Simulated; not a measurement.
# SrCl2 (Fm-3m): from the cell to its phonons, part 2 of 2

How does SrCl2 (Fm-3m) vibrate, and is this structure a minimum?

DFT LDA, scalar-relativistic, plane waves, norm-conserving pseudopotentials.

So far. Step 3 (Tight relaxation): The forces vanish by symmetry and the pressure is -0.004 GPa, within the tolerances set. The cell now holds 26.19 Å³/atom. Step 4 (Modes at Γ): Before it was imposed, the acoustic sum rule was missed by 1.3e-4 eV/Å² and the charge sum rule by 1.5e-5 e. Small misses are needed for a sound result but don't prove that mesh and cutoff are converged. The lowest optical mode is real, 155 cm⁻¹. The relaxed cell has a = 6.799 Å (conventional setting).

## Step 5: The dispersion

Stability and thermal properties need the whole zone. Linear response on a 2×2×2 q mesh gives force constants as far as a supercell of that size would, and the tensors from the zone-centre run are typed in so that the long-range dipole term is interpolated apart.

Input file input.yaml:

```yaml
crystal:
  lattice:
    - [0.0, 3.3995957201, 3.3995957201]
    - [3.3995957201, 0.0, 3.3995957201]
    - [3.3995957201, 3.3995957201, 0.0]
  atoms:
    - { symbol: Sr, position: [0.0, 0.0, 0.0] }
    - { symbol: Cl, position: [0.25, 0.25, 0.25] }
    - { symbol: Cl, position: [0.75, 0.75, 0.75] }
kpoints:
  mp_grid: { grid: [6, 6, 6] }
hamiltonian:
  xc: lda
  pseudopotentials: { kind: nc }
scf:
  occupations: { method: fixed }
output:
  eigenvalues: true
phonons:
  method: dfpt
  qmesh: [2, 2, 2]
  temperatures: { t_max: 1000, t_step: 50 }
  qpath:
    path:
      - [[0.0, 0.0, 0.0], [0.5, 0.0, 0.5], [0.625, 0.25, 0.625]]
      - [[0.375, 0.375, 0.75], [0.0, 0.0, 0.0], [0.5, 0.5, 0.5], [0.5, 0.25, 0.75], [0.5, 0.0, 0.5]]
    npoints: 10
  non_analytic_term:
    high_frequency_dielectric_tensor: [[3.1294, 0.0, 0.0], [0.0, 3.1294, 0.0], [0.0, 0.0, 3.1294]]
    born_effective_charges:
      - { species: Sr, tensor: [[2.4889, 0.0, 0.0], [0.0, 2.4889, 0.0], [0.0, 0.0, 2.4889]] }
      - { species: Cl, tensor: [[-1.2445, 0.0, 0.0], [0.0, -1.2445, 0.0], [0.0, 0.0, -1.2445]] }
      - { species: Cl, tensor: [[-1.2445, 0.0, 0.0], [0.0, -1.2445, 0.0], [0.0, 0.0, -1.2445]] }
    source: "zone-centre run at this cell"
```

On the command line:

```
dft run input.yaml --threads 4 --pin off --max-ram 7168MiB --backend cpu --events-out ev --progress --plain --runs-dir out
```

The job ended after 34 s (4 threads of Arm Neoverse V1, shared host; peak memory 0.83 GiB).

Numbers from this step:

| Item | Value |
| --- | --- |
| sum-rule residual before enforcement | 1.56e-4 eV/Å² |
| lowest frequency on the path | 0 cm⁻¹ |
| highest frequency on the path or at a solved wavevector | 236.1 cm⁻¹ |
| mean frequency | 143.8 cm⁻¹ |
| Debye temperature (second moment) | 282 K |
| logarithmic mean frequency | 133.7 cm⁻¹ |
| lowest mode on the q mesh (acoustic modes at Γ apart) | 69.14 cm⁻¹ |
| zero-point energy per atom | 26.74 meV |
| heat capacity at 300 K | 23.88 J/(mol atoms K) |
| vibrational entropy at 300 K | 36.56 J/(mol atoms K) |

Frequencies (cm⁻¹) solved at each irreducible wavevector; negative means imaginary. Frequencies by wavevector, by row:

| q in reciprocal lattice units | star | mode 1 | mode 2 | mode 3 | mode 4 | mode 5 | mode 6 | mode 7 | mode 8 | mode 9 |
| --- | --- | --- | --- | --- | --- | --- | --- | --- | --- | --- |
| 0 0 0 | 1 | 0 | 0 | 0 | 155.3 | 155.3 | 155.3 | 191.5 | 191.5 | 191.5 |
| 0 0 -0.5 | 4 | 69.1 | 69.1 | 140.1 | 168.3 | 168.3 | 172.6 | 172.9 | 172.9 | 185.7 |
| 0 -0.5 -0.5 | 3 | 84.2 | 84.2 | 90.1 | 116 | 116 | 158.7 | 200.7 | 200.7 | 216.8 |

Interpolated from a 2×2×2 q mesh, with the LO-TO term (at Γ the limit along the path; where Γ stands inside the path, tables give the limit on arrival). The phonon branches at the labelled points (cm⁻¹):

| point | branch 1 | branch 2 | branch 3 | branch 4 | branch 5 | branch 6 | branch 7 | branch 8 | branch 9 |
| --- | --- | --- | --- | --- | --- | --- | --- | --- | --- |
| Γ | 0 | 0 | 0 | 155 | 155 | 192 | 192 | 192 | 236 |
| halfway | 52 | 52 | 107 | 139 | 139 | 152 | 198 | 198 | 229 |
| X | 84 | 84 | 90 | 116 | 116 | 159 | 201 | 201 | 217 |
| halfway | 84 | 92 | 93 | 119 | 120 | 155 | 199 | 199 | 215 |
| U | 83 | 100 | 109 | 122 | 129 | 151 | 194 | 195 | 212 |
| jump to K | 83 | 100 | 109 | 122 | 129 | 151 | 194 | 195 | 212 |
| halfway | 59 | 65 | 101 | 137 | 170 | 171 | 179 | 194 | 215 |
| Γ | 0 | 0 | 0 | 155 | 155 | 192 | 192 | 192 | 236 |
| halfway | 52 | 52 | 86 | 158 | 158 | 183 | 185 | 185 | 217 |
| L | 69 | 69 | 140 | 168 | 168 | 173 | 173 | 173 | 186 |
| halfway | 78 | 92 | 127 | 135 | 137 | 170 | 172 | 200 | 201 |
| W | 92 | 106 | 107 | 119 | 119 | 170 | 170 | 206 | 210 |
| halfway | 88 | 95 | 96 | 114 | 128 | 154 | 193 | 202 | 214 |
| X | 84 | 84 | 90 | 116 | 116 | 159 | 201 | 201 | 217 |

The phonon density of states has structure finer than the step of the table below, so its rows give means over 5 cm⁻¹, whole bins alone (the curve runs from 1 to 237 cm⁻¹). Peaks (cm⁻¹: height): 83.0: 0.0645, 129.0: 0.0890, 153.0: 0.0712, 177.0: 0.0643, 193.0: 0.105.

Tetrahedra on a 16×16×16 mesh, mean over bins of 2 cm-1. Interpolated from a 2×2×2 q mesh. Phonon density of states against wavenumber; means over each step:

| wavenumber (cm⁻¹) | phonon density of states (1/cm⁻¹/cell) |
| --- | --- |
| 5 | 6.1e-5 |
| 10 | 2.2e-4 |
| 15 | 7.7e-4 |
| 20 | 0.00141 |
| 25 | 0.00237 |
| 30 | 0.00362 |
| 35 | 0.00508 |
| 40 | 0.00712 |
| 45 | 0.00949 |
| 50 | 0.0128 |
| 55 | 0.0167 |
| 60 | 0.0226 |
| 65 | 0.0318 |
| 70 | 0.0492 |
| 75 | 0.0561 |
| 80 | 0.0606 |
| 85 | 0.0541 |
| 90 | 0.0337 |
| 95 | 0.0311 |
| 100 | 0.0351 |
| 105 | 0.0224 |
| 110 | 0.0236 |
| 115 | 0.0370 |
| 120 | 0.0618 |
| 125 | 0.0785 |
| 130 | 0.0853 |
| 135 | 0.0676 |
| 140 | 0.0509 |
| 145 | 0.0505 |
| 150 | 0.0608 |
| 155 | 0.0634 |
| 160 | 0.0520 |
| 165 | 0.0504 |
| 170 | 0.0388 |
| 175 | 0.0437 |
| 180 | 0.0526 |
| 185 | 0.0533 |
| 190 | 0.0792 |
| 195 | 0.0987 |
| 200 | 0.0966 |
| 205 | 0.0640 |
| 210 | 0.0532 |
| 215 | 0.0379 |
| 220 | 0.0210 |
| 225 | 0.0126 |
| 230 | 0.00778 |

The partial phonon density of states has structure finer than the step of the table below, so its rows give means over 10 cm⁻¹, whole bins alone (the curve runs from -10 to 253 cm⁻¹). Peaks (cm⁻¹: height): Cl 127.1: 0.0495, 160.1: 0.0475, 196.5: 0.0925; Sr 80.9: 0.0467, 132.1: 0.0423, 153.5: 0.0219.

Phonopy on the run's constants, 15x15x15 mesh, Gaussian sigma 2.0 cm-1. Interpolated from a 2×2×2 q mesh. Partial phonon density of states against wavenumber; means over each step; values in 1/cm⁻¹/cell:

| wavenumber (cm⁻¹) | Cl | Sr |
| --- | --- | --- |
| 0 | 3.8e-5 | 4.9e-5 |
| 10 | 1.6e-4 | 2.1e-4 |
| 20 | 6.1e-4 | 8.0e-4 |
| 30 | 0.00158 | 0.00220 |
| 40 | 0.00290 | 0.00449 |
| 50 | 0.00475 | 0.00835 |
| 60 | 0.00752 | 0.0159 |
| 70 | 0.0121 | 0.0339 |
| 80 | 0.0128 | 0.0452 |
| 90 | 0.0111 | 0.0266 |
| 100 | 0.0188 | 0.0131 |
| 110 | 0.0171 | 0.00923 |
| 120 | 0.0370 | 0.0213 |
| 130 | 0.0448 | 0.0373 |
| 140 | 0.0366 | 0.0165 |
| 150 | 0.0411 | 0.0183 |
| 160 | 0.0411 | 0.0111 |
| 170 | 0.0397 | 0.00634 |
| 180 | 0.0441 | 0.00441 |
| 190 | 0.0730 | 0.00475 |
| 200 | 0.0835 | 0.00669 |
| 210 | 0.0467 | 0.00523 |
| 220 | 0.0180 | 0.00482 |
| 230 | 0.00494 | 0.00294 |
| 240 | 2.9e-4 | 2.2e-4 |

Harmonic thermodynamic functions per atom, from the density of states. Interpolated from a 2×2×2 q mesh. Thermodynamic functions, by row:

| T (K) | F_vib (meV/atom) | S (J/mol-atom/K) | C_V (J/mol-atom/K) |
| --- | --- | --- | --- |
| 0 | 26.74 | 0 | 0 |
| 50 | 26.16 | 3.887 | 8.304 |
| 100 | 21.81 | 12.91 | 17.48 |
| 200 | 0.54 | 27.1 | 22.65 |
| 300 | -32.74 | 36.56 | 23.88 |
| 400 | -74.39 | 43.5 | 24.33 |
| 500 | -122.4 | 48.96 | 24.55 |
| 600 | -175.5 | 53.44 | 24.67 |
| 700 | -232.9 | 57.25 | 24.74 |
| 800 | -294 | 60.56 | 24.79 |
| 900 | -358.3 | 63.48 | 24.82 |
| 1000 | -425.5 | 66.1 | 24.84 |

Harmonic mean-square displacement, third of the trace. Interpolated from a 2×2×2 q mesh. Mean square displacements, by row:

| T (K) | Sr1 U_eq (Å²) | Cl2 U_eq (Å²) | Cl3 U_eq (Å²) |
| --- | --- | --- | --- |
| 0 | 0.00204 | 0.00336 | 0.00336 |
| 100 | 0.00418 | 0.00522 | 0.00522 |
| 300 | 0.01136 | 0.01288 | 0.01288 |
| 600 | 0.02249 | 0.02521 | 0.02521 |

Symmetry leaves 3 wavevectors to solve. The lowest mode among them, the acoustic zeros apart, lies at q = (0, 0, -0.5) and is real, 69.1 cm⁻¹.

## Step 6: Isotope substitution, element Cl, natural mass 35.45 amu

An isotope changes the mass and not the force constants, so no new electronic calculation is needed; the shifts show which modes move this element.

The same force constants with the mass of Cl changed from 35.450 to 36.966 u (phonopy, no LO-TO term). Both lists are sorted by frequency; levels can cross, so a row need not hold one and the same mode. Modes under 3 cm⁻¹ are left out. Isotope shifts, by row:

| q | rank | natural mass (cm⁻¹) | changed mass (cm⁻¹) |
| --- | --- | --- | --- |
| 0 0 0 | 4 | 155.3 | 153.6 |
| 0 0 0 | 5 | 155.3 | 153.6 |
| 0 0 0 | 6 | 155.3 | 153.6 |
| 0 0 0 | 7 | 191.5 | 187.6 |
| 0 0 0 | 8 | 191.5 | 187.6 |
| 0 0 0 | 9 | 191.5 | 187.6 |
| 0 0 -0.5 | 1 | 69.14 | 68.81 |
| 0 0 -0.5 | 2 | 69.14 | 68.81 |
| 0 0 -0.5 | 3 | 140.1 | 140 |
| 0 0 -0.5 | 4 | 168.3 | 164.9 |
| 0 0 -0.5 | 5 | 168.3 | 164.9 |
| 0 0 -0.5 | 6 | 172.6 | 169.2 |
| 0 0 -0.5 | 7 | 172.9 | 170.2 |
| 0 0 -0.5 | 8 | 172.9 | 170.2 |
| 0 0 -0.5 | 9 | 185.7 | 181.8 |
| 0 -0.5 -0.5 | 1 | 84.25 | 84.07 |
| 0 -0.5 -0.5 | 2 | 84.25 | 84.07 |
| 0 -0.5 -0.5 | 3 | 90.12 | 88.25 |
| 0 -0.5 -0.5 | 4 | 116 | 113.6 |
| 0 -0.5 -0.5 | 5 | 116 | 113.6 |
| 0 -0.5 -0.5 | 6 | 158.7 | 158.7 |
| 0 -0.5 -0.5 | 7 | 200.7 | 197 |
| 0 -0.5 -0.5 | 8 | 200.7 | 197 |
| 0 -0.5 -0.5 | 9 | 216.8 | 212.3 |

A mode of this element alone would shift by -2.07 %. The highest zone-centre frequency without the field goes from 191.5 to 187.6 cm⁻¹ (-2.1 %). The product of the frequency ratios over all optical modes at Γ is 0.907; the product rule, (m/m′)^(3k/2) (M′/M)^(3/2) with k = 2 such atoms and M the mass of the cell, gives 0.907.

## Step 7: Isotope substitution, element Sr, natural mass 87.62 amu

The same for Sr, from 87.62 to 85.91 u.

The same force constants with the mass of Sr changed from 87.620 to 85.909 u (phonopy, no LO-TO term). Both lists are sorted by frequency; levels can cross, so a row need not hold one and the same mode. Modes under 3 cm⁻¹ are left out. Isotope shifts, by row:

| q | rank | natural mass (cm⁻¹) | changed mass (cm⁻¹) |
| --- | --- | --- | --- |
| 0 0 0 | 4 | 155.3 | 156 |
| 0 0 0 | 5 | 155.3 | 156 |
| 0 0 0 | 6 | 155.3 | 156 |
| 0 0 0 | 7 | 191.5 | 191.5 |
| 0 0 0 | 8 | 191.5 | 191.5 |
| 0 0 0 | 9 | 191.5 | 191.5 |
| 0 0 -0.5 | 1 | 69.14 | 69.67 |
| 0 0 -0.5 | 2 | 69.14 | 69.67 |
| 0 0 -0.5 | 3 | 140.1 | 141.5 |
| 0 0 -0.5 | 4 | 168.3 | 168.3 |
| 0 0 -0.5 | 5 | 168.3 | 168.3 |
| 0 0 -0.5 | 6 | 172.6 | 172.7 |
| 0 0 -0.5 | 7 | 172.9 | 173.3 |
| 0 0 -0.5 | 8 | 172.9 | 173.3 |
| 0 0 -0.5 | 9 | 185.7 | 185.7 |
| 0 -0.5 -0.5 | 1 | 84.25 | 85 |
| 0 -0.5 -0.5 | 2 | 84.25 | 85 |
| 0 -0.5 -0.5 | 3 | 90.12 | 90.12 |
| 0 -0.5 -0.5 | 4 | 116 | 116 |
| 0 -0.5 -0.5 | 5 | 116 | 116 |
| 0 -0.5 -0.5 | 6 | 158.7 | 160.3 |
| 0 -0.5 -0.5 | 7 | 200.7 | 200.9 |
| 0 -0.5 -0.5 | 8 | 200.7 | 200.9 |
| 0 -0.5 -0.5 | 9 | 216.8 | 216.8 |

A mode of this element alone would shift by +0.99 %. The highest zone-centre frequency without the field goes from 191.5 to 191.5 cm⁻¹ (+0.0 %). The product of the frequency ratios over all optical modes at Γ is 1.013; the product rule, (m/m′)^(3k/2) (M′/M)^(3/2) with k = 1 such atoms and M the mass of the cell, gives 1.013.

## Step 8: Results

* space group after relaxation (within 0.01 Å): Fm-3m
* volume per atom: 26.2 Å³
* gap on the k-mesh: 5.10 eV
* highest optical mode at the zone centre (no LO-TO term): 192 cm⁻¹
* top of the zone-centre spectrum with the field: 236 cm⁻¹
* lowest optical zone-centre mode: 155 cm⁻¹
* mean high-frequency dielectric constant: 3.13
* mean static dielectric constant: 7.23
* largest Born charge (third of the trace): 2.49 e
* lowest mode on the q mesh (acoustic modes at Γ apart): 69.1 cm⁻¹
* highest frequency on the path or at a solved wavevector: 236 cm⁻¹
* zero-point energy per atom: 26.7 meV
* heat capacity at 300 K: 23.9 J/(mol atoms K)
* vibrational entropy at 300 K: 36.6 J/(mol atoms K)
* Debye temperature (second moment): 282 K
* imaginary modes on the 2×2×2 q mesh: none

The structure is a minimum as far as tested: no mode is imaginary at the 3 irreducible wavevectors of the 2×2×2 mesh, and the softest away from the acoustic zeros lies at 69 cm⁻¹. Without the field, the optical modes at Γ span 155 to 192 cm⁻¹. The highest mode in this list at Γ, 191.5 cm⁻¹, is mostly motion of Cl (100 % of the kinetic energy). With the macroscopic field of the longitudinal modes the top of the zone-centre spectrum lies at 236 cm⁻¹, against 192 cm⁻¹ without it. Lattice motion raises the mean dielectric constant from 3.129 to 7.233. The strongest infrared line is at 155 cm⁻¹. Averaged over orientations, the strongest Raman line at 532 nm and 300 K is at 192 cm⁻¹. The program warns that the interpolation holds no quadrupole term, so branches close to Γ can be off in this crystal. These are harmonic frequencies at zero temperature: anharmonic shifts, linewidths and thermal expansion are left out.

[Logs are printed without paths, hosts, clocks, repeated set-up lines and the standing remarks that a program may print on its own settings, such as how far it seeks lower states.]

[Hosts, paths, dates, database ids (printed as entryN), source tags and the programs' standing remarks are cut or masked in the printed files.]
